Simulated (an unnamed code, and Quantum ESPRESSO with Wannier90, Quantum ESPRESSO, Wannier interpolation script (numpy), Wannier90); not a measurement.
## TiNb in the unnamed code and in Quantum ESPRESSO with Wannier90

The same cell of TiNb goes through two programs. Which numbers are robust?

Method: PBE, plane waves, spinors with spin–orbit coupling; Wannier interpolation, in the unnamed code, and Quantum ESPRESSO with Wannier90.

## (1) The starting structure

Symmetry: Cmmm, No. 65, orthorhombic system. Conventional cell: a = 3.282 Å, b = 4.636 Å, c = 4.646 Å, α = 90.00°, β = 90.00°, γ = 90.00°. Nearest to Ti lie 4 Ti at 2.84 Å and 4 Nb at 2.84 Å. Nearest to Nb lie 4 Nb at 2.84 Å and 4 Ti at 2.84 Å. Farther neighbours are not listed.

The cell is taken from the Materials Project. The cell comes from a database of computed structures and need not be a phase that has been made.

## (2) SCF on spinors, the unnamed code

A spin Hall current needs spin–orbit coupling here, so the states are spinors from the start. The run fixes the density and the energy scale for the windows of the Wannier step. A path through the zone is solved too, as a test for the model.

The input, input.yaml:

```yaml
crystal:
  lattice:
    - [1.64100443, -2.31804545, 0.0]
    - [1.64100443, 2.31804545, 0.0]
    - [0.0, 0.0, 4.64594597]
  atoms:
    - { symbol: Ti, position: [0.5, 0.5, 0.5] }
    - { symbol: Nb, position: [0.0, 0.0, 0.0] }
kpoints:
  mp_grid: { grid: [8, 8, 5] }
  band_path:
    path:
      - [0.0, 0.0, 0.0]
      - [-0.5, 0.5, 0.0]
      - [-0.3752897728, 0.6247102272, 0.0]
      - [0.3752897728, 0.3752897728, 0.0]
      - [0.0, 0.0, 0.0]
      - [0.0, 0.0, 0.5]
    npoints: 15
scf:
  occupations: { method: fermi_dirac, width: 0.05 }
  n_extra_bands: 29
  max_iter: 120
  lower_state_search: "off"
hamiltonian:
  xc: pbe
  pseudopotentials: { kind: nc_fr }
magnetization:
  noncollinear: true
  spin_orbit: true
basis:
  ecutwfc: 910.0
output:
  write_bands: true
  eigenvalues: true
checkpoint:
  write: ck
```

Run with:

```
> dft run input.yaml --threads 4 --pin off --max-ram 9216MiB --backend cpu --events-out ev --progress --plain --runs-dir out
```

Numbers of over 12 decimals in the logs are rounded to 6 here.

Log:

```text
Warning: basis.ecutwfc = 910 eV is below the records' recommended 1142.878222 eV, and the density's cutoff is lower with it unless basis.ecutrho_ratio is high enough to keep the records' density cutoff: compare with a run at a higher cutoff
scf.n_extra_bands = 29 over 25 filled bands (N_el = 25.0): the run solves 54 bands
Engine: dft, aarch64-unknown-linux-gnu
Pseudopotentials: kind: nc_fr
[...]
k-point 0: bands = [... 21 lower, 14.4904, 16.3552, 16.3552, 16.3707, 16.3707, 16.4235, 16.4235, 17.3131, ... 25 higher]
  k-point 1: bands = [... 21 lower, 14.6029, 16.2241, 16.2241, 16.2583, 16.2583, 16.6102, 16.6102, 16.6845, ... 25 higher]
  k-point 2: bands = [... 21 lower, 14.8527, 15.5210, 15.5210, 15.8888, 15.8888, 16.1905, 16.1905, 17.5402, ... 25 higher]
  k-point 62: bands = [... 21 lower, 13.9989, 15.0960, 15.0960, 15.9420, 15.9420, 17.3819, 17.3819, 17.4591, ... 25 higher]
[key lines of the parts left out:]
SCF converged after 9 iterations
Magnetization: |M| = 0.0000 μB,  M = (+0.0000, +0.0000, +0.0000) μB
Free energy (F): -3309.775074 eV
Fermi energy:    15.642819 eV
```

Elapsed: 23 s, on 4 threads of Arm Neoverse V2, shared host; peak memory 0.77 GiB.

This step gave:

```
Fermi energy : 15.64 eV
```

The run, held to time reversal, converged; its Fermi energy lies at 15.64 eV on this program's zero.

The cutoff lies under the one recommended for these potentials, to save time; total energies need not be converged at it.

## (3) Overlaps and projections

Hall sums need up to millions of k-points, far too many to solve directly. Wannier functions carry the Hamiltonian from a coarse mesh to any point. States in the frozen window are kept exactly on the mesh, and the wide outer window gives the s and p orbitals states to project on.

Trial orbitals: Ti 4s, Ti 4p, Ti 3d, Nb 5s, Nb 5p and Nb 4d (36 spinor functions). The windows are counted from the Fermi energy of the run before: outer to 36.7 eV above it, frozen to 3.0 eV.

input.yaml, the sections that differ from step 2:

```yaml
kpoints:
  mp_grid: { grid: [8, 8, 5] }
checkpoint:
  read: ck
  post_process_only: true
output:
  wannier:
    kmesh: [5, 5, 3]
    projections:
      - { species: Ti, l: s, shell: 4 }
      - { species: Ti, l: p, shell: 4 }
      - { species: Ti, l: d, shell: 3 }
      - { species: Nb, l: s, shell: 5 }
      - { species: Nb, l: p, shell: 5 }
      - { species: Nb, l: d, shell: 4 }
    seedname: w
    disentanglement: { window: [9.56, 52.31], frozen_window: [9.56, 18.64] }
# crystal, scf, hamiltonian, magnetization, basis: as in step 2
```

Log:

```text
[...]
Ti: the file doesn't list 4p, so it is added from the neutral free atom
Nb: the file doesn't list 5p, so it is added from the neutral free atom
[...]
Crystal: 2 atoms, lattice volume = 35.346 Å³
Basis set: ecut = 910 eV, 2157 PW (Γ)
Bands: 54, of which v1, the nominal top of the filled ones, is band 25 counted from 1 (24 counted from 0)
Symmetry: 8 space group operations + 8 with time reversal
[...]
--- Band table (eV; the first three rows and the last of 63) ---
  k-point 0: bands = [... 21 lower, 14.4904, 16.3552, 16.3552, 16.3707, 16.3707, 16.4235, 16.4235, 17.3131, ... 25 higher]
  k-point 1: bands = [... 21 lower, 14.6029, 16.2241, 16.2241, 16.2583, 16.2583, 16.6102, 16.6102, 16.6845, ... 25 higher]
  k-point 2: bands = [... 21 lower, 14.8527, 15.5210, 15.5210, 15.8888, 15.8888, 16.1905, 16.1905, 17.5402, ... 25 higher]
  k-point 62: bands = [... 21 lower, 13.9989, 15.0960, 15.0960, 15.9420, 15.9420, 17.3819, 17.3819, 17.4591, ... 25 higher]
[key lines of the parts left out:]
Magnetization: |M| = 0.0000 μB,  M = (+0.0000, +0.0000, +0.0000) μB
Free energy (F): -3309.775074 eV
Fermi energy:    15.642819 eV
```

Elapsed: 73 s, on 4 threads; peak memory 1.2 GiB.

The run warns that some states missed the solver's threshold; the test on the path below shows whether that reached the model.

The run wrote the overlaps, projections and energies for the next step.

## (4) Interpolation on dense meshes

Now the model is summed over the zone. Several meshes show the convergence; the finer ones use the symmetry of the state to skip equivalent points.

A script picks the subspace from the projections, lowers the spread by a short descent, and takes spin and orbital operators from the orthonormalised projections. Pairs of states closer than 0.02 eV are damped in the spin and orbital sums (the key broadening serves the optics alone). Meshes are rounded to multiples of the Wannier mesh, and the results are averaged over the point group, which imposes its zeros and equalities. The tops of the windows are set anew from the energies on the Wannier mesh. The key l_leaves_out drops the listed p shells from the orbital operator. 

The input, berry.in:

```
seed = w
model = projections
fermi_energy = 15.64282
temperature = 100
threads = 4
electrons = 9
meshes = 25 25 15  50 50 30  75 75 45
reduce_mesh = true
outer_window = 9.56 51.66
frozen_window = 9.56 18.64
subspace_iterations = 15
spread_steps = 150
start = atomic
l_leaves_out = 2 5  # p shells of the metals
broadening = 0.2
bands_file = bands.tsv
path = 0 0 0  -0.5 0.5 0  -0.37528977 0.62471023 0  0.37528977 0.37528977 0  0 0 0  0 0 0.5
check_window = 1.5
```

Run with:

```
> python berry.py berry.in
```

Log:

```text
Wannier interpolation of Berry-phase quantities

 bands 86, functions 36, k-points 75 (5 5 3), neighbours 8
 states in the outer window: 60 to 68; frozen: 10 to 20
 subspace: Omega_I = 33.4985 A^2 after 15 iterations; least singular value of the projections 3.32e-02; spread descent 150 steps; share on the trial orbitals 0.9863
 total spread 40.8364 A^2
   n      centre (A)                     spread (A^2)
   1    0.8624    0.0002    2.3232     1.1890
   2    2.4178    0.0002    2.3227     1.1889
   3    1.6410    0.5125    2.8568     1.2413
   4    1.6409   -0.4933    1.7663     1.2430
   5    2.4197    0.0001    2.3233     1.1890
   6    0.8640    0.0002    2.3227     1.1893
[...]
sums are averaged over 16 operations of the point group (8 with time reversal)
 Fermi level of the model for 9 electrons at 100 K: 15.6452 eV (+2 meV from the typed one)

 bands on the path within 1.5 eV of the Fermi level: miss against the run's own, r.m.s. 24.2 meV, largest 118 meV (1060 levels)
 model ready after 23 s

 anomalous Hall conductivity at the Fermi level (S/cm)
   mesh            T = 0: yz          zx          xy    |  T: yz          zx          xy       seconds   points summed
   25   25   15          0.0         0.0         0.0  |         0.0         0.0         0.0       6.1      9375
   50   50   30          0.0         0.0         0.0  |         0.0         0.0         0.0       8.8     13950
   75   75   45          0.0         0.0         0.0  |         0.0         0.0         0.0      23.7     38400
 mesh 25 25 15: spin Hall z:xy x:yz y:zx     -47.7     178.4       6.2; orbital    4034.6    4413.3    1821.1; Nernst   0.000   0.000   0.000
 mesh 50 50 30: spin Hall z:xy x:yz y:zx     -60.8     157.1     -25.0; orbital    3982.9    4506.7    1849.1; Nernst   0.000   0.000   0.000
 mesh 75 75 45: spin Hall z:xy x:yz y:zx     -53.9     188.3      14.6; orbital    3954.7    4518.9    1850.7; Nernst   0.000   0.000   0.000
 largest part removed by the averaging on the shifted mesh 25 25 15 (noise of model and mesh): ahc 25, shc 37, ohc 311

 at the Fermi level, T = 100 K: states below 9.000, density of states 3.747 /eV a cell
[...]
plasma energies xx yy zz (eV):    6.873    6.295    6.107
[...]
spin Hall conductivity ((hbar/e) S/cm); rows current, columns field
   x         0.0        0.0        0.0
             0.0        0.0      188.3
             0.0     -173.8        0.0
   y         0.0        0.0      -13.2
             0.0        0.0        0.0
            14.6        0.0        0.0
   z         0.0      -53.9        0.0
            27.5        0.0        0.0
             0.0        0.0        0.0
 orbital (atom-centred) Hall conductivity ((hbar/e) S/cm); rows current, columns field
   x         0.0        0.0        0.0
             0.0        0.0     4518.9
             0.0    -4128.0        0.0
   y         0.0        0.0    -2975.2
             0.0        0.0        0.0
          1850.7        0.0        0.0
   z         0.0     3954.7        0.0
         -6013.4        0.0        0.0
             0.0        0.0        0.0
[...]
done after 62 s
```

Wall time 62 s (4 threads); peak memory 0.43 GiB.

The model follows the run's bands within 1.5 eV of the Fermi energy to 24 meV r.m.s. and 118 meV at worst, inside the 50 and 400 meV that were set as limits.

On the meshes from coarse to fine the spin Hall component z:xy at 100 K reads -48, -61 and -54 (hbar/e) S/cm. The last step changes it by about 13 %, so the sum is not converged.

T = 100 K, mesh [75, 75, 45]. The spin Hall conductivity by shift of the Fermi energy, zero at the neutral filling; values in (hbar/e) S/cm:

| shift of the Fermi energy (eV) | z:xy | x:yz | y:zx |
| --- | --- | --- | --- |
| -1.50 | 147 | -11.5 | 49.4 |
| -1.40 | 70.3 | 46.8 | 15.5 |
| -1.35 | 60 | 87.9 | 7.3 |
| -1.25 | 123 | 142 | 142 |
| -1.20 | 258 | 229 | 205 |
| -1.10 | 284 | 405 | 258 |
| -1.00 | 89.4 | 182 | 128 |
| -0.95 | 59.5 | 230 | -44.6 |
| -0.85 | -24 | 9.8 | -133 |
| -0.75 | -113 | -130 | -156 |
| -0.70 | -177 | -0.5 | -55 |
| -0.60 | -362 | -131 | -47.1 |
| -0.55 | -303 | -111 | -36.6 |
| -0.45 | -141 | -82.8 | 79.4 |
| -0.35 | -131 | -157 | 61.1 |
| -0.30 | -289 | -154 | 111 |
| -0.20 | -106 | -510 | 168 |
| -0.10 | -58.9 | -102 | -29.9 |
| -0.05 | -42.3 | 2.7 | -17 |
| 0.00 | -53.9 | 188 | 14.6 |
| 0.05 | -70.5 | 205 | -56.8 |
| 0.10 | -91.7 | 114 | -155 |
| 0.20 | -163 | 15.8 | -83 |
| 0.30 | -420 | -44.7 | -43.4 |
| 0.35 | -498 | -68.4 | -31.3 |
| 0.45 | -372 | -97.5 | 26 |
| 0.55 | -266 | -75.8 | -11.5 |
| 0.60 | -209 | -75 | -58.4 |
| 0.70 | -266 | -136 | -249 |
| 0.75 | -288 | -266 | -285 |
| 0.85 | -419 | -307 | -317 |
| 0.95 | -289 | -278 | -311 |
| 1.00 | -258 | -298 | -334 |
| 1.10 | -252 | -234 | -214 |
| 1.20 | -200 | -239 | -197 |
| 1.25 | -209 | -251 | -192 |
| 1.35 | -228 | -243 | -192 |
| 1.40 | -224 | -230 | -197 |
| 1.50 | -192 | -211 | -210 |

## (5) SCF on spinors, Quantum ESPRESSO

The second program starts from the same cell.

The input, scf.in:

```
&control
  calculation = 'scf', prefix = 'w', outdir = './tmp', pseudo_dir = './pseudo'
/
&system
  ibrav = 0, nat = 2, ntyp = 2
  ecutwfc = 57
  occupations = 'smearing', smearing = 'mv', degauss = 0.009996
  nbnd = 55
  noncolin = .true., lspinorb = .true.
/
&electrons
  conv_thr = 1e-09, mixing_beta = 0.4, mixing_mode = 'plain', electron_maxstep = 100
/
CELL_PARAMETERS angstrom
 1.64100443 -2.31804545 0.00000000
 1.64100443 2.31804545 0.00000000
 0.00000000 0.00000000 4.64594597
ATOMIC_SPECIES
 Ti 1.0 Ti.upf
 Nb 1.0 Nb.upf
ATOMIC_POSITIONS crystal
 Ti 0.50000000 0.50000000 0.50000000
 Nb 0.00000000 0.00000000 0.00000000
K_POINTS automatic
 8 8 5 0 0 0
```

Run with:

```
> OMP_NUM_THREADS=1 mpirun -n 4 pw.x -nk 4 -in scf.in > scf.out
```

Log:

```text
[excerpt: banner, timings and solver notes left out]
Program PWSCF v.7.5 starts
     bravais-lattice index     =            0
     lattice parameter (alat)  =       5.3670  a.u.
     unit-cell volume          =     238.5242 (a.u.)^3
     number of atoms/cell      =            2
     number of atomic types    =            2
     number of electrons       =        25.00
     number of Kohn-Sham states=           55
[...]
Called by electrons:
     Called by c_bands:
     Called by *egterg:
     Called by h_psi:
     General routines
     Parallel routines
=------------------------------------------------------------------------------=
   JOB DONE.
=------------------------------------------------------------------------------=
=------------------------------------------------------------------------------=
   JOB DONE.
=------------------------------------------------------------------------------=
[key lines of the parts left out:]
!    total energy              =    -243.23975001 Ry
the Fermi energy is    15.6497 ev
convergence has been achieved in  12 iterations
```

Read from the output:

```yaml
fermi_energy: 15.65 eV
```

The run, held to time reversal, converged; its Fermi energy lies at 15.65 eV on this program's zero.

## (6) Non-self-consistent run

This interface needs every point of a uniform mesh, without symmetry, and many empty states for the outer window.

The input, nscf.in:

```
&control
  calculation = 'nscf', prefix = 'w', outdir = './tmp', pseudo_dir = './pseudo', verbosity = 'low'
/
&system
  ibrav = 0, nat = 2, ntyp = 2
  ecutwfc = 57
  occupations = 'smearing', smearing = 'mv', degauss = 0.009996
  nbnd = 90
  noncolin = .true., lspinorb = .true.
  nosym = .true., noinv = .true.
/
&electrons
  conv_thr = 1e-09, mixing_beta = 0.4, mixing_mode = 'plain', electron_maxstep = 100, diago_full_acc = .true.
/
CELL_PARAMETERS angstrom
 1.64100443 -2.31804545 0.00000000
 1.64100443 2.31804545 0.00000000
 0.00000000 0.00000000 4.64594597
ATOMIC_SPECIES
 Ti 1.0 Ti.upf
 Nb 1.0 Nb.upf
ATOMIC_POSITIONS crystal
 Ti 0.50000000 0.50000000 0.50000000
 Nb 0.00000000 0.00000000 0.00000000
K_POINTS crystal
75
 0.0000000000 0.0000000000 0.0000000000 0.01333333
 0.0000000000 0.0000000000 0.3333333333 0.01333333
 0.0000000000 0.0000000000 0.6666666667 0.01333333
 ... (the rest of the uniform mesh)
```

Run with:

```
> OMP_NUM_THREADS=1 mpirun -n 4 pw.x -nk 4 -in nscf.in > nscf.out
```

Log:

```text
[excerpt: banner, timings and solver notes left out]
[banner, memory and clock lines left out]
     bravais-lattice index     =            0
     lattice parameter (alat)  =       5.3670  a.u.
     unit-cell volume          =     238.5242 (a.u.)^3
     number of atoms/cell      =            2
     number of atomic types    =            2
     number of electrons       =        25.00
     number of Kohn-Sham states=           90
     kinetic-energy cutoff     =      57.0000  Ry
     charge density cutoff     =     228.0000  Ry
[...]
38.1465  38.1465  41.0314  41.0314  41.6331  41.6331  41.6696  41.6696
    42.3622  42.3622  44.7721  44.7721  44.9403  44.9403  45.2263  45.2263
    48.1290  48.1290  48.3004  48.3004  49.5201  49.5201  50.1951  50.1951
    52.2065  52.2065  52.3450  52.3450  52.4966  52.4966  54.8737  54.8737
    57.0984  57.0984
     the Fermi energy is    15.6881 ev
     (compare with:    15.6497 eV, computed in scf)
     XML data file, pseudopotentials, collected wavefunctions
```

## (7) The interface to Wannier90

Overlaps between neighbouring points give spreads and the position operator; the spin matrices serve the spin current.

The input, pw2wan.in:

```
&inputpp
  outdir = './tmp', prefix = 'w', seedname = 'w'
  write_mmn = .true., write_amn = .true., write_spn = .true., spn_formatted = .true.
/
```

Run with:

```
> OMP_NUM_THREADS=1 mpirun -n 4 pw2wannier90.x -in pw2wan.in > pw2wannier90.out
```

Log:

```text
[excerpt: banner, timings and solver notes left out]
[banner, memory and clock lines left out]
     Reading nscf_save data
     ./tmp/w.save/
     IMPORTANT: XC functional enforced from input :
     Exchange-correlation= PBE
                           (   1   4   3   4   0   0   0)
     Any further DFT definition will be discarded
     Please, verify this is what you really want
     Reading collected, re-writing distributed wavefunctions
      Spin CASE ( non-collinear )
  Wannier mode is: standalone
  -----------------
  *** Reading nnkp
  -----------------
[...]
0.577796    0.000000    0.817916  1  1  1    1.000000
[... cut ...]
  *** Compute  A projections
  Number of local k points =       75
  AMN calculated
  ---------------
  *** Compute  M
  ---------------
  Number of local k points =       75
  MMN calculated
  ------------------
  *** Compute  Spin
  ------------------
  Number of local k points =       75
  SPIN calculated
  *** Orbital terms are not computed
  *** SHC terms are not computed
  ----------------
  *** Write bands
  ----------------
  *** Plot info is not printed
  *** Parity info is not printed
  ------------
  *** Stop pp
  ------------
     Internal routines:
     Internal routines:
```

## (8) Wannier90

The subspace is chosen for smoothness across the zone with the frozen states kept; with no localisation steps the functions are the projections of the trial orbitals on that subspace.

The input, w.win:

```
num_wann = 36
num_bands = 74
exclude_bands = 1-16
dis_win_max = 55.51
dis_froz_max = 18.65
dis_num_iter = 100
dis_conv_tol = 1e-7
dis_mix_ratio = 0.8
num_iter = 0
conv_tol = 1e-6
conv_window = 4
num_print_cycles = 50
guiding_centres = true
spinors = true
spn_formatted = true
write_u_matrices = true
begin projections
f=0.500000,0.500000,0.500000:s;p;d
f=0.000000,0.000000,0.000000:s;p;d
end projections
begin unit_cell_cart
ang
 1.64100443 -2.31804545 0.00000000
 1.64100443 2.31804545 0.00000000
 0.00000000 0.00000000 4.64594597
end unit_cell_cart
begin atoms_frac
Ti 0.50000000 0.50000000 0.50000000
Nb 0.00000000 0.00000000 0.00000000
end atoms_frac
mp_grid = 5 5 3
begin kpoints
 0.0000000000 0.0000000000 0.0000000000
 0.0000000000 0.0000000000 0.3333333333
 0.0000000000 0.0000000000 0.6666666667
 ... (the rest of the uniform mesh)
end kpoints
```

Run with:

```
> OMP_NUM_THREADS=1 mpirun -n 4 wannier90.x w > wannier90.out
```

Log:

```text
[excerpt: banners, tables of k-points and intermediate centres left out]
                                    SYSTEM
                                    ------
                              Lattice Vectors (Ang)
                    a_1     1.641004  -2.318045   0.000000
                    a_2     1.641004   2.318045   0.000000
                    a_3     0.000000   0.000000   4.645946
                   Unit Cell Volume:      35.34564  (Ang^3)
                        Reciprocal-Space Vectors (Ang^-1)
                    b_1     1.914433  -1.355277   0.000000
[...]
 All done: wannier90 exiting
```

Wannier90's subspace iteration was stopped at its cap, which is common practice; the check of the interpolation is the first test of the model.

Numbers from this step:

| Quantity | Value |
| --- | --- |
| gauge-invariant spread | 31.56 Å² |
| diagonal spread | 3.13e-4 Å² |
| off-diagonal spread | 22.77 Å² |
| total spread | 54.33 Å² |

Interpolated by postw90 (geninterp) along a path through the zone, the model misses the run's bands near the Fermi energy by 24 meV r.m.s. (94 meV at most).

(Part 1 of 2 ends here.)

[Logs and program files are shortened in this print: banners, set-up blocks, solver, clock and traceback lines can be left out without a mark of their own.]

[Logs are printed without paths, hosts, clocks, repeated set-up lines and the standing remarks that a program may print on its own settings, such as how far it seeks lower states.]

[Hosts, paths, dates, database ids (printed as entryN), source tags and the programs' standing remarks are cut or masked in the printed files.]

[Where a cell is said to come from a database of computed structures, the database is the Materials Project.]

[Lattice constants of own cells that a recipe calls measured were typed without a cited source.]
